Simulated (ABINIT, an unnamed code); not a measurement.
**TlBr (Pm-3m): Raman and infrared activity**

Which lines does TlBr (Pm-3m) show in Raman and infrared spectra?

Main program and level: ABINIT 10.8.3; DFT LDA, scalar-relativistic, plane waves, HGH norm-conserving pseudopotentials.

Report form: the programs' logs are mostly left out.

### 1. Starting point

Symmetry: Pm-3m, No. 221, cubic system. The conventional cell has a = 3.839 Å, b = 3.839 Å, c = 3.839 Å, α = 90.00°, β = 90.00°, γ = 90.00°. Tl has 8 Br at 3.32 Å nearest. Nearest to Br lie 8 Tl at 3.32 Å. Farther neighbours and most contacts between anions are not listed.

### 2. Relaxing the cell and atoms

The harmonic expansion needs vanishing forces, and a free crystal bears no stress, so cell and atoms are brought to rest. Stress is more sensitive to the basis than forces are: the last 3 Ha under the cutoff are smoothed with ecutsm, and the cutoff is raised above that of the later runs.

The starting cell comes from a relaxation made beforehand in the unnamed code (LDA, PseudoDojo NC).

Contents of relax.abi:

```
# relaxation
ionmov 2
optcell 2
dilatmx 1.08
ntime 40
tolmxf 1.0d-05
tolvrs 1.0d-14
prtwf 0
prtden 0
chksymtnons 0

# basis, mesh and filling
ecut 26.0
ecutsm 3.0
ixc 7
ngkpt 6 6 6
nshiftk 1
shiftk 0.0 0.0 0.0
istwfk *1
occopt 1
nband 5
nstep 100
diemac 9.0
prtebands 0
prtgsr 0

# cell and atoms
acell 7.254400656 7.254400656 7.254400656
rprim 
    1.0 0.0 0.0
    0.0 1.0 0.0
    0.0 0.0 1.0
ntypat 2
znucl 81 35
natom 2
typat 1 2
xred 
    0.0 0.0 0.0
    0.5 0.5 0.5
pp_dirpath "./pseudo"
pseudos "Tl.hgh, Br.hgh"
```

The run is started by

```console
> OMP_NUM_THREADS=1 mpirun -n 2 abinit relax.abi > relax.log
```

Step by step:

| step | energy less that of the first step (eV) | largest force (eV/Å) | volume (Å³) |
| --- | --- | --- | --- |
| 1 | 0.0000 | 0.0000 | 56.57 |
| 2 | -0.0007 | 0.0000 | 56.43 |
| 3 | -0.0037 | 0.0000 | 55.05 |
| 4 | -0.0037 | 0.0000 | 55.11 |

| conventional cell, symmetrised | before | after | change |
| --- | --- | --- | --- |
| a (Å) | 3.839 | 3.805 | -0.9 % |
| b (Å) | 3.839 | 3.805 | -0.9 % |
| c (Å) | 3.839 | 3.805 | -0.9 % |
| volume (Å³/atom) | 28.29 | 27.55 | -2.6 % |

Final coordinates:

```xyz
2
Lattice="3.8054 0.0000 0.0000 0.0000 3.8054 0.0000 0.0000 0.0000 3.8054" Properties=species:S:1:pos:R:3 pbc="T T T"
Tl    0.0000    0.0000    0.0000
Br    1.9027    1.9027    1.9027
```

This step gave:

```yaml
volume_per_atom: 27.55 Å³
pressure: -0.001407 GPa
```

The volume changes by -2.6 % from the cell with which this run began.

### 3. Ground state

The response is built on these wavefunctions, so the potential is converged far more tightly than an energy would need. The mesh is shifted off Γ, since shifted meshes converge sums over the zone faster.

Contents of gs.abi:

```
# ground state
tolvrs 1.0d-16
prtden 1
prtwf 1

# basis, mesh and filling
ecut 20.0
ixc 7
ngkpt 6 6 6
nshiftk 1
shiftk 0.5 0.5 0.5
istwfk *1
occopt 1
nband 5
nstep 100
diemac 9.0
prtebands 0
prtgsr 0

# cell and atoms
acell 7.191256886 7.191256886 7.191256886
rprim 
    1.0 0.0 0.0
    0.0 1.0 0.0
    0.0 0.0 1.0
ntypat 2
znucl 81 35
natom 2
typat 1 2
xred 
    0.0 0.0 0.0
    0.5 0.5 0.5
pp_dirpath "./pseudo"
pseudos "Tl.hgh, Br.hgh"
```

The run is started by

```console
> OMP_NUM_THREADS=1 mpirun -n 2 abinit gs.abi > gs.log
```

Read from the output:

| Property | Result |
| --- | --- |
| pressure | -1.605 GPa |

The cell stands at -1.6 GPa: the relaxation ran with a smoothed and higher cutoff and on another k mesh.

### 4. Empty bands

Empty bands on the ground state's density check that the gap assumed so far is there in this cell.

Contents of gap.abi:

```
# empty bands on the ground state's density
iscf -2
getden_filepath "gso_DEN"
tolwfr 1.0d-12
nbdbuf 2
prtwf 0

# basis, mesh and filling
ecut 20.0
ixc 7
ngkpt 8 8 8
nshiftk 1
shiftk 0.0 0.0 0.0
istwfk *1
occopt 1
nband 9
nstep 100
diemac 9.0
prtebands 0
prtgsr 0

# cell and atoms
acell 7.191256886 7.191256886 7.191256886
rprim 
    1.0 0.0 0.0
    0.0 1.0 0.0
    0.0 0.0 1.0
ntypat 2
znucl 81 35
natom 2
typat 1 2
xred 
    0.0 0.0 0.0
    0.5 0.5 0.5
pp_dirpath "./pseudo"
pseudos "Tl.hgh, Br.hgh"
```

The run is started by

```console
> OMP_NUM_THREADS=1 mpirun -n 2 abinit gap.abi > gap.log
```

Read from the output:

| Quantity | Value |
| --- | --- |
| gap on the k-mesh | 1.171 eV |

In this cell the gap on the mesh is 1.2 eV, direct, so fixed occupations hold.

### 5. Linear response at Γ

The derivative of the wavefunctions by k comes first, since the response to a field is built on it; then the field and the displacements that symmetry doesn't supply are solved at q = 0. By the 2n+1 theorem the first-order wavefunctions also give third derivatives: Raman tensors and the non-linear susceptibility.

It reads the wavefunctions written in step 3.

Contents of dfpt_gamma.abi:

```
ndtset 3

# common to the responses
getwfk_filepath "gso_WFK"
kptopt 2
nqpt 1
qpt 0.0 0.0 0.0
asr 0
chneut 0

# d/dk
rfelfd1 2
rfdir1 1 1 1
iscf1 -3
tolwfr1 1.0d-20

# displacements, field
rfphon2 1
rfatpol2 1 2
rfdir2 1 1 1
rfelfd2 3
getddk2 1
tolvrs2 1.0d-10
prepanl2 1
prtden2 1

# third order
optdriver3 5
getden_filepath3 "gso_DEN"
get1den3 2
get1wf3 2
getddk3 1
d3e_pert1_elfd3 1
d3e_pert1_phon3 1
d3e_pert1_atpol3 1 2
d3e_pert1_dir3 1 1 1
d3e_pert2_elfd3 1
d3e_pert2_dir3 1 1 1
d3e_pert3_elfd3 1
d3e_pert3_dir3 1 1 1
usepead3 1
tolvrs3 1.0d-10

# basis, mesh and filling
ecut 20.0
ixc 7
ngkpt 6 6 6
nshiftk 1
shiftk 0.5 0.5 0.5
istwfk *1
occopt 1
nband 5
nstep 100
diemac 9.0
prtebands 0
prtgsr 0

# cell and atoms
acell 7.191256886 7.191256886 7.191256886
rprim 
    1.0 0.0 0.0
    0.0 1.0 0.0
    0.0 0.0 1.0
ntypat 2
znucl 81 35
natom 2
typat 1 2
xred 
    0.0 0.0 0.0
    0.5 0.5 0.5
pp_dirpath "./pseudo"
pseudos "Tl.hgh, Br.hgh"
```

The run is started by

```console
> OMP_NUM_THREADS=1 mpirun -n 2 abinit dfpt_gamma.abi > dfpt_gamma.log
```

This step gave:

```yaml
miss_of_the_charge_sum_rule: 0.001065 e
largest_acoustic_frequency_at_the_zone_centre_before_the_sum_rule: 1.09 cm⁻¹
highest_optical_zone_centre_mode_no_lo_to_term: 28.59 cm⁻¹
lowest_optical_zone_centre_mode: 28.59 cm⁻¹
mean_high_frequency_dielectric_constant: 7.579
largest_born_charge_in_size_third_of_the_trace: 2.350 e
```

Born charge (rows field, columns displacement), before the sum rule (e), principal values of the symmetric part by kind of site:

| atom | atoms with these values | low | middle | high | mean |
| --- | --- | --- | --- | --- | --- |
| Tl1 | 1 | 2.35 | 2.35 | 2.35 | 2.35 |
| Br2 | 1 | -2.35 | -2.35 | -2.35 | -2.35 |

In full for Tl1:

```
2.35 0.00 0.00
0.00 2.35 0.00
0.00 0.00 2.35
```

High-frequency dielectric tensor:

```
7.58 0.00 0.00
0.00 7.58 0.00
0.00 0.00 7.58
```

The acoustic modes at Γ come out as far as 1.1 cm⁻¹ from zero, where they should vanish, a small numerical error; the Born charges miss their sum rule by 0.0011 e, which is good.

### 6. Zone-centre analysis

anaddb reads the merged derivatives, imposes the acoustic sum rule and charge neutrality, and adds the LO-TO term along chosen directions.

Contents of anaddb.abi:

```
ddb_filepath "gamma_DDB"
output_file "anaddb.abo"
outdata_prefix "anaddb"
asr 1
chneut 1
enunit 2
eivec 1
nph1l 1
qph1l 0.0 0.0 0.0 1.0
dieflag 1
nph2l 3
qph2l 
    1.0 0.0 0.0 0.0
    0.0 0.0 1.0 0.0
    1.0 1.0 1.0 0.0
nlflag 1
ramansr 1
alphon 1
prtmbm 1
```

Contents of mrgddb.in:

```
gamma_DDB
merged
3
dfpt_gammao_DS2_DDB
dfpt_gammao_DS3_DDB
gso_DDB
```

The run is started by

```console
> mrgddb < mrgddb.in > mrgddb.log
> OMP_NUM_THREADS=1 anaddb anaddb.abi > anaddb.log
```

This step gave:

* highest optical zone-centre mode (no LO-TO term): 28.54 cm⁻¹
* lowest optical zone-centre mode: 28.54 cm⁻¹
* mean static dielectric constant: 112.9
* highest mode moved by the LO-TO term: 110.2 cm⁻¹

No LO-TO term; unit eigenvectors of the mass-weighted matrix, from anaddb's displacements. The modes at Γ (shares of kinetic energy by element, %):

| mode | frequency (cm⁻¹) | symmetry | Tl % | Br % |
| --- | --- | --- | --- | --- |
| 1 | 0.0 | acoustic | 72 | 28 |
| 2 | 0.0 | acoustic | 72 | 28 |
| 3 | 0.0 | acoustic | 72 | 28 |
| 4 | 28.5 | T1u | 28 | 72 |
| 5 | 28.5 | T1u | 28 | 72 |
| 6 | 28.5 | T1u | 28 | 72 |

Displacements in mode 4 (28.5 cm⁻¹), the largest set to 1:
```
Tl1  0.00  0.00  0.39
Br2  0.00  0.00 -1.00
```

Trace of the oscillator strength, degenerate modes summed. Infrared lines, with heights relative to the strongest:

| position (cm⁻¹) | lines merged | IR intensity, relative |
| --- | --- | --- |
| 28 | 3 | 100 |

Static dielectric tensor (ions relaxed, fixed cell):

```
112.9   0.0   0.0
  0.0 112.9   0.0
  0.0   0.0 112.9
```

The rule moves no optical mode by more than 0.1 cm⁻¹.

### 7. Sum rules set otherwise (asr 0)

Without the rule the raw error of the acoustic modes shows.

anaddb.abi, as its differences from that of step 6:

```diff
@@ -3,4 +3,4 @@
 outdata_prefix "anaddb"
-asr 1
-chneut 1
+asr 0
+chneut 0
 enunit 2
```

mrgddb.in is that of step 6.

This step gave:

```
highest optical zone-centre mode (no LO-TO term) : 28.59 cm⁻¹
lowest optical zone-centre mode                  : 28.59 cm⁻¹
mean static dielectric constant                  : 112.5
```

Zone-centre frequencies as printed; negative means imaginary. Modes:

| mode | frequency (cm⁻¹) |
| --- | --- |
| 1 | 1.09 |
| 2 | 1.09 |
| 3 | 1.09 |
| 4 | 28.59 |
| 5 | 28.59 |
| 6 | 28.59 |

### 8. A second program

The same cell goes through another code, with its own cutoff. The potentials differ. Its k mesh is centred on Γ.

This step: DFT LDA, scalar-relativistic, plane waves, PseudoDojo norm-conserving pseudopotentials (unnamed code).

Contents of input.yaml:

```yaml
crystal:
  lattice:
    - [3.8054492618, 0.0, 0.0]
    - [0.0, 3.8054492618, 0.0]
    - [0.0, 0.0, 3.8054492618]
  atoms:
    - { symbol: Tl, position: [0.0, 0.0, 0.0] }
    - { symbol: Br, position: [0.5, 0.5, 0.5] }
kpoints:
  mp_grid: { grid: [8, 8, 8] }
hamiltonian:
  xc: lda
  pseudopotentials: { kind: nc, accuracy: standard }
scf:
  occupations: { method: fixed }
output:
  eigenvalues: true
phonons:
  method: dfpt
  dielectric: true
  rigid_motions: translations
  raman: true
```

The run is started by

```console
> dft run input.yaml --threads 2 --pin off --max-ram 4096MiB --backend cpu --events-out ev --progress --plain --runs-dir out
```

Run time: 3.6 min. Hardware: 2 threads; peak memory 0.73 GiB.

Read from the output:

| Quantity | Value |
| --- | --- |
| gap on the k-mesh | 1.291 eV |
| sum-rule residual before enforcement | 4.29e-4 eV/Å² |
| miss of the charge sum rule | 1.26e-4 e |
| estimated error of the dielectric tensor | 0.02240 |
| estimated error of the Born charges | 0.01356 e |
| highest optical zone-centre mode (no LO-TO term) | 55.2 cm⁻¹ |
| lowest optical zone-centre mode | 55.2 cm⁻¹ |
| mean high-frequency dielectric constant | 7.407 |
| largest Born charge in size (third of the trace) | 2.255 e |
| mean static dielectric constant | 33.34 |
| highest mode moved by the LO-TO term | 117.1 cm⁻¹ |

Transverse modes. Infrared lines, with heights relative to the strongest:

| position (cm⁻¹) | label | IR intensity ((D/Å)²/amu), degenerate modes summed, relative |
| --- | --- | --- |
| 55 | T1u | 100 |

The log warns that the force constants on this k mesh are to be taken as unconverged.

### 9. Side by side: ABINIT HGH and the unnamed code, PseudoDojo

Worked out from the results:

| Property | Result |
| --- | --- |
| root-mean-square difference | 26.7 cm⁻¹ |
| largest difference | 26.7 cm⁻¹ |

Optical modes, paired by symmetry label. Frequencies side by side, by row:

| q (reciprocal lattice) | mode | ABINIT HGH (cm⁻¹) | unnamed code, PseudoDojo (cm⁻¹) |
| --- | --- | --- | --- |
| 0 0 0 | 4 | 28.5 | 55.2 |
| 0 0 0 | 5 | 28.5 | 55.2 |
| 0 0 0 | 6 | 28.5 | 55.2 |

The two runs side by side. Further quantities:

| quantity | ABINIT HGH | unnamed code, PseudoDojo |
| --- | --- | --- |
| mean ε∞ | 7.579 | 7.407 |
| largest Born charge in size (e; the first before, the second after the charge sum rule) | 2.35 | 2.255 |
| summed IR intensity ((D/Å)²/amu) | 6.653 | 6.127 |
| summed Raman activity (Å⁴/amu) | 0 | 0 |

At the zone centre the largest difference (acoustic modes at Γ apart) is 94 % of the highest mode; the largest Born charge differs by 4.2 %.

### 10. What came out

| Item | Value |
| --- | --- |
| space group after relaxation | Pm-3m |
| volume per atom | 27.6 Å³ |
| highest optical zone-centre mode (no LO-TO term) | 28.5 cm⁻¹ |
| highest mode moved by the LO-TO term | 110.2 cm⁻¹ |
| mean high-frequency dielectric constant | 7.58 |
| largest Born charge in size (third of the trace) | 2.35 e |
| mean static dielectric constant | 112.9 |
| imaginary optical modes at the zone centre (no q mesh in this session) | none |
| largest difference from the unnamed code, PseudoDojo | 26.7 cm⁻¹ |

**Reading.** No mode is Raman active in this structure; the strongest infrared line lies at 28 cm⁻¹. At the LDA level the optical modes of TlBr (Pm-3m) at the zone centre (no LO-TO term) lie at 29 cm⁻¹. On other potentials, and in a cell that was not relaxed for them, the second run differs strongly on some modes. The base run prints -1.6 GPa, mostly the error of a finite basis; the relaxation, with a smoothed and higher cutoff, had brought the cell to rest. An error of this size shows a cutoff that is short for these files. Along the directions run, the highest mode that the macroscopic field moves lies at 110 cm⁻¹. Lattice motion raises the mean dielectric constant from 7.579 to 112.9. The Born charge of Tl is 2.350 e against a formal charge of +1: displacements drive charge along the bonds, a mark of mixed ionic and covalent bonding and of large LO-TO splittings. The Lyddane-Sachs-Teller relation holds: (ωLO/ωTO)² is 14.90 and ε₀/ε∞ is 14.90. ABINIT HGH and the unnamed code, PseudoDojo differ by 26.7 cm⁻¹ in the root mean square and by 26.7 cm⁻¹ at most, 93.7 % of the highest mode compared (acoustic modes at Γ left out); the two use different potentials, and the cell was not relaxed for the second set. These are harmonic frequencies at zero temperature: anharmonic shifts and linewidths and thermal expansion are left out. Spin-orbit coupling is left out, which can matter for the heavy elements here. The HGH files keep few electrons and have no core correction, which is cheap but rough for Tl. The unnamed code's log warns that force constants on this k mesh are to be taken as unconverged.

[Host names and launcher messages were left out of these logs when they were recorded.]

[Logs are printed without paths, hosts, clocks, repeated set-up lines and the standing remarks that a program may print on its own settings, such as how far it seeks lower states.]

[Hosts, paths, dates, database ids (printed as entryN), source tags and the programs' standing remarks are cut or masked in the printed files.]
